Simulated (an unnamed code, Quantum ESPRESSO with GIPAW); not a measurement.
# YOF: reducing one 19F shielding tensor by hand

A GIPAW calculation (PBEsol, plane-wave PAW, Quantum ESPRESSO with GIPAW in a patched development version; no macroscopic shape term) gives this shielding tensor, in ppm and Cartesian axes, for one F site of YOF (atom 3; bound to Y4; site symmetry 3m):

```
    175.10        0.00        0.00
      0.00      175.10        0.00
      0.00        0.00      255.73
```

The cell is the R-3m form of a database entry, atoms relaxed, static and at 0 K.

Shifts follow from reference lines fitted to measured solids with this functional and these files. 19F: δ = (90.6 − σ) / 1.258, zero at CFCl3, fitted to 14 measured values, from BaF2, BaLiF3, CdF2, InF3, K3YF6, KF, LiF, MgF2 and NaF and others, with a scatter of 7.1 ppm r.m.s. (CaF2, LaF3 and ScF3 fall off this line, as semilocal functionals put their cations' empty d or f shells too low, and are left out), on σ without the shape term. Kinds of site that fitted badly were split off after the misses were seen, so the scatter is that of the points kept.

**Task.** Find the isotropic shielding, the principal values, span and skew, and the reduced anisotropy and asymmetry, and turn them into shifts.

1. The isotropic value is a third of the trace: (175.10 + 175.10 + 255.73) / 3 = 202.0 ppm.

2. Line positions depend to first order on the symmetric part alone, (σ + σᵀ)/2, which here differs from the tensor by rounding at most. Less the isotropic value it is

```
    -26.88        0.00        0.00
      0.00      -26.88        0.00
      0.00        0.00       53.75
```

3. For this traceless matrix D, let p = tr(D²)/6 = 722.4 and q = det(D)/2 = 19415. With φ = arccos(q / p^(3/2)) / 3 = 0.00°, the eigenvalues are 2√p cos(φ + 120°·m): 53.8, -26.9 and -26.9. So σ11 = 175.1, σ22 = 175.1 and σ33 = 255.7 ppm.

4. Span Ω = σ33 − σ11 = 80.6 ppm. Skew κ = 3(σ_iso − σ22)/Ω = 1.00.

5. In the Haeberlen order, zz is the value farthest from σ_iso (255.7), yy the nearest (175.1). The reduced anisotropy is σ_zz − σ_iso = 53.8 ppm and η = (σ_yy − σ_xx)/(σ_zz − σ_iso) = 0.00. η = 0 and κ = ±1 follow from the axis through the site.

6. On the shift scale δ = (90.6 − σ) / 1.258: δ_iso = -88.6 ppm, δ11 = -67.2, δ22 = -67.2, δ33 = -131.3 ppm. From the shielding alone, a static powder pattern of a rigid site has its edges at δ11 and δ33 and its peak at δ22; dipolar couplings among these abundant spins would blur it. The line's scatter, 7.1 ppm, is the least error to expect on δ_iso. The slope was fitted to isotropic values, so its use on principal values is an assumption.

Measured cost of this study's runs, whether or not they are used above (PBEsol, YOF, 6 atoms, k-mesh 5×5×5, cutoff 55 Ry), all on 4 MPI ranks of Arm Neoverse V1, shared host:

| program | run | wall time |
| --- | --- | --- |
| Quantum ESPRESSO's pw.x | SCF | 59 s |
| Quantum ESPRESSO's gipaw.x | NMR shieldings | 9.5 min |

Each time is that of one step. Some steps read the files of earlier runs, which need not all be listed here.

[Banner, clock, file and message-heading lines were taken out of the pw.x and gipaw.x logs.]

[Logs are printed without paths, hosts, clocks, repeated set-up lines and the standing remarks that a program may print on its own settings, such as how far it seeks lower states.]

[Hosts, paths, dates, database ids (printed as entryN), source tags and the programs' standing remarks are cut or masked in the printed files.]

[This study's Quantum ESPRESSO runs used a patched development version (8.0dev).]
